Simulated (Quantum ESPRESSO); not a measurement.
# NiTe2 (Melonite): parallel and opposed starts

Aim: find out whether NiTe2 (Melonite) keeps magnetic moments.

Calculated with Quantum ESPRESSO 7.5; PBE with U = 4.5 eV on Ni d, ortho-atomic projectors; plane waves, U on orthogonalised atomic orbitals unless named otherwise, collinear spin, no spin–orbit coupling.

The database entry behind the starting cell differs from later determinations by our own check (c about 0.7 % long), so it need not match the best structure at ambient conditions.

**1. The starting structure**

The structure is trigonal, space group P-3m1 (No. 164). Conventional cell: a = 3.861 Å, b = 3.861 Å, c = 5.297 Å, α = 90.00°, β = 90.00°, γ = 120.00°. Nearest to Ni lie 6 Te at 2.59 Å. Nearest to Te lie 3 Ni at 2.59 Å. Farther neighbours and most contacts between anions are not listed.

As a file:

```cif
data_structure
_symmetry_space_group_name_H-M 'P-3m1'
_symmetry_Int_Tables_number 164
_cell_length_a 3.8610
_cell_length_b 3.8610
_cell_length_c 5.2970
_cell_angle_alpha 90.000
_cell_angle_beta 90.000
_cell_angle_gamma 120.000
_cell_volume 68.38
loop_
_atom_site_label
_atom_site_type_symbol
_atom_site_symmetry_multiplicity
_atom_site_Wyckoff_symbol
_atom_site_fract_x
_atom_site_fract_y
_atom_site_fract_z
_atom_site_occupancy
Ni1 Ni 1 a 0.00000 0.00000 0.00000 1
Te1 Te 2 d 0.33333 0.66667 0.25000 1
```

**2. Probe run**

One run in the crystal's own cell, under PBE with U = 4.5 eV on Ni d, ortho-atomic projectors, Quantum ESPRESSO with GBRV potentials, shows which elements keep a moment. Transition or f elements with 0.3 μB or more enter the spin model; moments induced on other atoms do not.

Contents of pw.in:

```
&control
  calculation = 'scf'
  prefix = 'pw'
  outdir = './tmp/'
  pseudo_dir = './pseudo/'
  verbosity = 'low'
/
&system
  ibrav = 0
  nat = 3
  ntyp = 2
  ecutwfc = 45
  ecutrho = 360
  nbnd = 25
  occupations = 'smearing'
  smearing = 'fd'
  degauss = 0.00367493
  nspin = 2
  starting_magnetization(1) = 0.1111
/
&electrons
  conv_thr = 7.5e-09
  electron_maxstep = 120
  mixing_beta = 0.3
  mixing_mode = 'plain'
/
ATOMIC_SPECIES
  Ni 58.6934 Ni.upf
  Te 127.6000 Te.upf
CELL_PARAMETERS angstrom
  3.86100000 0.00000000 0.00000000
  -1.93050000 3.34372408 0.00000000
  0.00000000 0.00000000 5.29700000
ATOMIC_POSITIONS crystal
  Ni 0.00000000 0.00000000 0.00000000
  Te 0.33333333 0.66666667 0.25000000
  Te 0.66666667 0.33333333 0.75000000
K_POINTS automatic
  6 6 4 0 0 0
HUBBARD {ortho-atomic}
U Ni-3d 4.5
```

Launch:

```bash
$ OMP_NUM_THREADS=1 mpirun -n 8 pw.x -nk 8 -in pw.in > pw.out
```

What it wrote:

```text
Program PWSCF v.7.5 starts
[...]
unit-cell volume          =     461.4842 (a.u.)^3
     number of atoms/cell      =            3
[...]
number of electrons       =        30.00
     number of Kohn-Sham states=           25
     kinetic-energy cutoff     =      45.0000  Ry
     charge density cutoff     =     360.0000  Ry
     scf convergence threshold =      7.5E-09
[...]
Exchange-correlation= SLA  PW   PBE  PBE
[...]
Hubbard projectors: ortho-atomic
     Hubbard parameters of DFT+U (Dudarev formulation) in eV:
[...]
atomic species   magnetization
[...]
12 Sym. Ops., with inversion, found
[...]
number of k points=    24  Fermi-Dirac smearing, width (Ry)=  0.0037
[...]
Number of occupied Hubbard levels =    8.0000
     Atomic wfc used for Hubbard projectors are orthogonalized
[...]
iteration #  1     ecut=    45.00 Ry     beta= 0.30
[...]
Number of occupied Hubbard levels =    2.2526
     total energy              =    -382.04832709 Ry
     estimated scf accuracy    <      39.71196641 Ry
     total magnetization       =     1.47 Bohr mag/cell
     absolute magnetization    =     1.56 Bohr mag/cell
     iteration #  2     ecut=    45.00 Ry     beta= 0.30
[...]
total energy              =    -395.47820485 Ry
     estimated scf accuracy    <      23.79480650 Ry
     total magnetization       =     0.07 Bohr mag/cell
     absolute magnetization    =     0.15 Bohr mag/cell
     iteration #  3     ecut=    45.00 Ry     beta= 0.30
[...]
total energy              =    -395.29133510 Ry
     estimated scf accuracy    <       6.03075728 Ry
     total magnetization       =     0.15 Bohr mag/cell
     absolute magnetization    =     0.16 Bohr mag/cell
[...]
total energy              =    -396.16051358 Ry
[...]
iteration # 17     ecut=    45.00 Ry     beta= 0.30
[...]
total energy              =    -396.16051766 Ry
     estimated scf accuracy    <       0.00000016 Ry
     total magnetization       =     0.24 Bohr mag/cell
     absolute magnetization    =     0.40 Bohr mag/cell
     iteration # 18     ecut=    45.00 Ry     beta= 0.30
[...]
Magnetic moment per site  (integrated on atomic sphere of radius R)
     atom   1 (R=0.277)  charge= 17.0010  magn=  0.2880
     atom   2 (R=0.277)  charge=  2.8016  magn= -0.0156
[...]
occupation matrix ns (before diag.):
[...]
0.000 -0.000 -0.128  0.870 -0.000
       0.000 -0.128  0.000 -0.000  0.870
     Number of occupied Hubbard levels =    8.8415
 ------ SPIN UP ------------
          k = 0.0000 0.0000 0.0000 (  2379 PWs)   bands (ev):
   -93.1090 -53.5614 -53.5614 -53.5115  -4.2360  -0.9637   3.3089   5.2636
     5.2636   6.1892   6.1892   6.7086   9.8162   9.8162  10.1748  10.1748
    11.7698  13.0467  15.1269  16.0491  16.0491  19.2818  19.2818  19.5677
    19.5677
          k = 0.0000 0.0000 0.1822 (  2349 PWs)   bands (ev):
[...]
19.4073
          k = 0.0000 0.0000-0.3645 (  2398 PWs)   bands (ev):
[...]
18.2500
          k = 0.0000 0.1925 0.0000 (  2351 PWs)   bands (ev):
[...]
k = 0.0000 0.1925-0.3645 (  2360 PWs)   bands (ev):
[...]
k = 0.0000 0.3849-0.3645 (  2338 PWs)   bands (ev):
[...]
k = 0.0000-0.5774 0.0000 (  2350 PWs)   bands (ev):
[...]
k = 0.0000-0.5774 0.1822 (  2352 PWs)   bands (ev):
[...]
k = 0.0000-0.5774-0.3645 (  2356 PWs)   bands (ev):
[...]
k =-0.1667 0.4811-0.1822 (  2356 PWs)   bands (ev):
[...]
------ SPIN DOWN ----------
[...]
k = 0.0000-0.5774 0.0000 (  2350 PWs)   bands (ev):
[...]
k = 0.0000-0.5774 0.1822 (  2352 PWs)   bands (ev):
[...]
k = 0.0000-0.5774-0.3645 (  2356 PWs)   bands (ev):
[...]
k = 0.3333 0.5774 0.0000 (  2352 PWs)   bands (ev):
[...]
k = 0.3333 0.5774 0.1822 (  2358 PWs)   bands (ev):
[...]
k = 0.0000 0.1925-0.1822 (  2350 PWs)   bands (ev):
[...]
k = 0.0000 0.3849-0.1822 (  2351 PWs)   bands (ev):
[...]
21.6807
          k =-0.1667 0.4811-0.1822 (  2356 PWs)   bands (ev):
[...]
5.3669   6.2129   6.4577   6.6126   6.9366   7.2323   7.9140   9.9019
    11.1293  14.3728  14.9991  16.3298  17.6124  18.6180  19.6881  21.2584
    22.1900
     the Fermi energy is     9.4965 ev
!    total energy              =    -396.16051886 Ry
     estimated scf accuracy    <          7.3E-09 Ry
     smearing contrib. (-TS)   =      -0.00085995 Ry
     internal energy E=F+TS    =    -396.15965891 Ry
     The total energy is F=E-TS. E is the sum of the following terms:
     one-electron contribution =    -345.99872193 Ry
     hartree contribution      =     186.59471892 Ry
     xc contribution           =     -64.60853003 Ry
     ewald contribution        =    -172.29741312 Ry
     Hubbard energy            =       0.15028725 Ry
     total magnetization       =     0.24 Bohr mag/cell
     absolute magnetization    =     0.40 Bohr mag/cell
     convergence has been achieved in  18 iterations
=------------------------------------------------------------------------------=
   JOB DONE.
=------------------------------------------------------------------------------=
```

Wall time 11 s (8 MPI ranks of Arm Neoverse V2, shared host); peak memory 0.87 GiB.

Spin moment in the sphere by atom:

| atom | spin moment in the sphere (μB) |
| --- | --- |
| Ni1 | 0.288 |
| Te2 | -0.016 |
| Te3 | -0.016 |

The run ends ferromagnetic; no element reaches 0.3 μB.

**3. Parallel start**

The parallel start is run again with a narrower occupation width, which is kinder to small moments.

Edit pw.in of step 2 so:

```diff
@@ -16,3 +16,3 @@
   smearing = 'fd'
-  degauss = 0.00367493
+  degauss = 0.00293995
   nspin = 2
```

What it wrote:

```text
[banner, memory and clock lines left out]
Program PWSCF v.7.5 starts
[...]
unit-cell volume          =     461.4842 (a.u.)^3
     number of atoms/cell      =            3
[...]
number of electrons       =        30.00
     number of Kohn-Sham states=           25
     kinetic-energy cutoff     =      45.0000  Ry
     charge density cutoff     =     360.0000  Ry
     scf convergence threshold =      7.5E-09
[...]
Exchange-correlation= SLA  PW   PBE  PBE
[...]
Hubbard projectors: ortho-atomic
     Hubbard parameters of DFT+U (Dudarev formulation) in eV:
[...]
atomic species   magnetization
[...]
12 Sym. Ops., with inversion, found
[...]
number of k points=    24  Fermi-Dirac smearing, width (Ry)=  0.0029
[...]
Number of occupied Hubbard levels =    8.0000
     Atomic wfc used for Hubbard projectors are orthogonalized
[...]
iteration #  1     ecut=    45.00 Ry     beta= 0.30
[...]
Number of occupied Hubbard levels =    2.2525
     total energy              =    -382.05070191 Ry
     estimated scf accuracy    <      39.70626404 Ry
     total magnetization       =     1.48 Bohr mag/cell
     absolute magnetization    =     1.57 Bohr mag/cell
     iteration #  2     ecut=    45.00 Ry     beta= 0.30
[...]
total energy              =    -395.47738258 Ry
     estimated scf accuracy    <      23.79264348 Ry
     total magnetization       =     0.07 Bohr mag/cell
     absolute magnetization    =     0.14 Bohr mag/cell
     iteration #  3     ecut=    45.00 Ry     beta= 0.30
[...]
total energy              =    -395.29144083 Ry
     estimated scf accuracy    <       6.02900974 Ry
     total magnetization       =     0.16 Bohr mag/cell
     absolute magnetization    =     0.17 Bohr mag/cell
[...]
total energy              =    -396.16036728 Ry
[...]
iteration # 24     ecut=    45.00 Ry     beta= 0.30
[...]
total energy              =    -396.16036738 Ry
     estimated scf accuracy    <       0.00000007 Ry
     total magnetization       =     0.26 Bohr mag/cell
     absolute magnetization    =     0.43 Bohr mag/cell
     iteration # 25     ecut=    45.00 Ry     beta= 0.30
[...]
Magnetic moment per site  (integrated on atomic sphere of radius R)
     atom   1 (R=0.277)  charge= 16.9997  magn=  0.3143
[...]
occupation matrix ns (before diag.):
[...]
SPIN  2
     eigenvalues:
[...]
eigenvectors (columns):
[...]
occupation matrix ns (before diag.):
[...]
0.000 -0.000 -0.131  0.868 -0.000
       0.000 -0.131  0.000 -0.000  0.868
     Number of occupied Hubbard levels =    8.8385
 ------ SPIN UP ------------
          k = 0.0000 0.0000 0.0000 (  2379 PWs)   bands (ev):
   -93.1448 -53.5964 -53.5964 -53.5458  -4.2347  -0.9612   3.3063   5.2315
     5.2315   6.1537   6.1537   6.6862   9.8179   9.8179  10.1603  10.1603
    11.7719  13.0462  15.1235  16.0479  16.0479  19.2794  19.2794  19.5648
    19.5648
          k = 0.0000 0.0000 0.1822 (  2349 PWs)   bands (ev):
[...]
19.4067
          k = 0.0000 0.0000-0.3645 (  2398 PWs)   bands (ev):
[...]
18.2500
          k = 0.0000 0.1925 0.0000 (  2351 PWs)   bands (ev):
[...]
k = 0.0000 0.1925-0.3645 (  2360 PWs)   bands (ev):
[...]
k = 0.0000 0.3849-0.3645 (  2338 PWs)   bands (ev):
[...]
k = 0.0000-0.5774 0.0000 (  2350 PWs)   bands (ev):
[...]
k = 0.0000-0.5774 0.1822 (  2352 PWs)   bands (ev):
[...]
k = 0.0000-0.5774-0.3645 (  2356 PWs)   bands (ev):
[...]
k =-0.1667 0.4811-0.1822 (  2356 PWs)   bands (ev):
[...]
------ SPIN DOWN ----------
[...]
k = 0.0000-0.5774 0.0000 (  2350 PWs)   bands (ev):
[...]
k = 0.0000-0.5774 0.1822 (  2352 PWs)   bands (ev):
[...]
k = 0.0000-0.5774-0.3645 (  2356 PWs)   bands (ev):
[...]
k = 0.3333 0.5774 0.0000 (  2352 PWs)   bands (ev):
[...]
k = 0.3333 0.5774 0.1822 (  2358 PWs)   bands (ev):
[...]
k = 0.0000 0.1925-0.1822 (  2350 PWs)   bands (ev):
[...]
k = 0.0000 0.3849-0.1822 (  2351 PWs)   bands (ev):
[...]
21.6813
          k =-0.1667 0.4811-0.1822 (  2356 PWs)   bands (ev):
[...]
5.3655   6.2219   6.4567   6.6129   6.9472   7.2429   7.9176   9.9202
    11.1396  14.3730  15.0010  16.3301  17.6137  18.6186  19.6881  21.2591
    22.1917
     the Fermi energy is     9.4972 ev
!    total energy              =    -396.16036739 Ry
     estimated scf accuracy    <          4.3E-09 Ry
     smearing contrib. (-TS)   =      -0.00052559 Ry
     internal energy E=F+TS    =    -396.15984179 Ry
     The total energy is F=E-TS. E is the sum of the following terms:
     one-electron contribution =    -345.97962605 Ry
     hartree contribution      =     186.57579380 Ry
     xc contribution           =     -64.60845505 Ry
     ewald contribution        =    -172.29741312 Ry
     Hubbard energy            =       0.14985863 Ry
     total magnetization       =     0.26 Bohr mag/cell
     absolute magnetization    =     0.43 Bohr mag/cell
     convergence has been achieved in  25 iterations
```

Wall time 15 s (8 MPI ranks); peak memory 0.87 GiB.

Spin moment in the sphere by atom:

| atom | spin moment in the sphere (μB) |
| --- | --- |
| Ni1 | 0.314 |
| Te2 | -0.017 |
| Te3 | -0.017 |

The run ends ferromagnetic.

**4. Compensated q=(0,1/2,1/2) +− start**

Some crystals lose a parallel moment but keep an opposed one, so this pattern is tried.

Contents of pw.in:

```
&control
  calculation = 'scf'
  prefix = 'pw'
  outdir = './tmp/'
  pseudo_dir = './pseudo/'
  verbosity = 'low'
/
&system
  ibrav = 0
  nat = 6
  ntyp = 3
  ecutwfc = 45
  ecutrho = 360
  nbnd = 42
  occupations = 'smearing'
  smearing = 'fd'
  degauss = 0.00293995
  nspin = 2
  starting_magnetization(1) = 0.1111
  starting_magnetization(2) = -0.1111
/
&electrons
  conv_thr = 1.5e-08
  electron_maxstep = 120
  mixing_beta = 0.3
  mixing_mode = 'plain'
/
ATOMIC_SPECIES
  Ni1 58.6934 Ni.upf
  Ni2 58.6934 Ni.upf
  Te 127.6000 Te.upf
CELL_PARAMETERS angstrom
  3.86100000 0.00000000 0.00000000
  -3.86100000 6.68744817 0.00000000
  -1.93050000 3.34372408 5.29700000
ATOMIC_POSITIONS crystal
  Ni1 0.00000000 0.00000000 0.00000000
  Ni2 0.00000000 0.50000000 0.00000000
  Te 0.33333333 0.20833333 0.25000000
  Te 0.33333333 0.70833333 0.25000000
  Te 0.66666667 0.79166667 0.75000000
  Te 0.66666667 0.29166667 0.75000000
K_POINTS automatic
  6 6 6 0 0 0
HUBBARD {ortho-atomic}
U Ni1-3d 4.5
U Ni2-3d 4.5
```

What it wrote:

```text
[banner, memory and clock lines left out]
Program PWSCF v.7.5 starts
[...]
unit-cell volume          =     922.9683 (a.u.)^3
     number of atoms/cell      =            6
[...]
number of electrons       =        60.00
     number of Kohn-Sham states=           42
     kinetic-energy cutoff     =      45.0000  Ry
     charge density cutoff     =     360.0000  Ry
[...]
The total energy is F=E-TS. E is the sum of the following terms:
     one-electron contribution =    -692.20504543 Ry
     hartree contribution      =     373.39478240 Ry
     xc contribution           =    -129.21864602 Ry
     ewald contribution        =    -344.59482614 Ry
     Hubbard energy            =       0.30514962 Ry
     total magnetization       =     0.00 Bohr mag/cell
     absolute magnetization    =     0.00 Bohr mag/cell
     convergence has been achieved in  27 iterations
[key lines of the parts left out:]
!    total energy              =    -792.31969589 Ry
the Fermi energy is     9.4318 ev
```

It took 2.7 min on 8 MPI ranks; peak memory 1.8 GiB.

No atom keeps a moment above 0.05 μB.

The run ends non-magnetic.

**5. Compensated q=(0,0,1/2) +− start**

Some crystals lose a parallel moment but keep an opposed one, so this pattern is tried.

This run holds the same structure in another cell (b 7.722 → 3.861 Å, c 6.555 → 10.594 Å, α 53.9 → 90.0°, β 107.1 → 90.0°).

Edit pw.in of step 4 so:

```diff
@@ -33,13 +33,13 @@
   3.86100000 0.00000000 0.00000000
-  -3.86100000 6.68744817 0.00000000
-  -1.93050000 3.34372408 5.29700000
+  -1.93050000 3.34372408 0.00000000
+  0.00000000 0.00000000 10.59400000
 ATOMIC_POSITIONS crystal
   Ni1 0.00000000 0.00000000 0.00000000
-  Ni2 0.00000000 0.50000000 0.00000000
-  Te 0.33333333 0.20833333 0.25000000
-  Te 0.33333333 0.70833333 0.25000000
-  Te 0.66666667 0.79166667 0.75000000
-  Te 0.66666667 0.29166667 0.75000000
+  Ni2 0.00000000 0.00000000 0.50000000
+  Te 0.33333333 0.66666667 0.12500000
+  Te 0.33333333 0.66666667 0.62500000
+  Te 0.66666667 0.33333333 0.37500000
+  Te 0.66666667 0.33333333 0.87500000
 K_POINTS automatic
-  6 6 6 0 0 0
+  6 6 2 0 0 0
 HUBBARD {ortho-atomic}
```

What it wrote:

```text
[banner, memory and clock lines left out]
Program PWSCF v.7.5 starts
[...]
unit-cell volume          =     922.9683 (a.u.)^3
     number of atoms/cell      =            6
[...]
number of electrons       =        60.00
     number of Kohn-Sham states=           42
     kinetic-energy cutoff     =      45.0000  Ry
     charge density cutoff     =     360.0000  Ry
[...]
The total energy is F=E-TS. E is the sum of the following terms:
     one-electron contribution =    -692.23524656 Ry
     hartree contribution      =     373.42461225 Ry
     xc contribution           =    -129.21833656 Ry
     ewald contribution        =    -344.59482625 Ry
     Hubbard energy            =       0.30470267 Ry
     total magnetization       =     0.00 Bohr mag/cell
     absolute magnetization    =     0.00 Bohr mag/cell
     convergence has been achieved in  28 iterations
[key lines of the parts left out:]
!    total energy              =    -792.32047855 Ry
the Fermi energy is     9.4412 ev
```

It took 45 s on 8 MPI ranks; peak memory 1.4 GiB; 6 min of CPU time.

No atom keeps a moment above 0.05 μB.

The run ends non-magnetic.

**6. Summary of results**

```json
{
 "start “parallel +”": "ferromagnetic, largest moment 0.314 μB, 0.0 meV an atom",
 "start “compensated q=(0,1/2,1/2) +−”": "non-magnetic, largest moment 0.001 μB, 2.4 meV an atom",
 "start “compensated q=(0,0,1/2) +−”": "non-magnetic, largest moment 0.001 μB, 1.0 meV an atom"
}
```

In words: NiTe2 (Melonite) kept no moment of 0.3 μB in the first parallel run. Of the further starts the lowest ends ferromagnetic, with moments up to 0.31 μB. Moments of this size hang on the mesh and the occupation width. Energies are taken at zero occupation width, and those of different cells carry their own mesh errors.

[Logs and program files are shortened in this print: banners, set-up blocks, solver, clock and traceback lines can be left out without a mark of their own.]

[Logs are printed without paths, hosts, clocks, repeated set-up lines and the standing remarks that a program may print on its own settings, such as how far it seeks lower states.]

[Hosts, paths, dates, database ids (printed as entryN), source tags and the programs' standing remarks are cut or masked in the printed files.]

[Where a cell is said to come from a database of computed structures, the database is the Materials Project.]
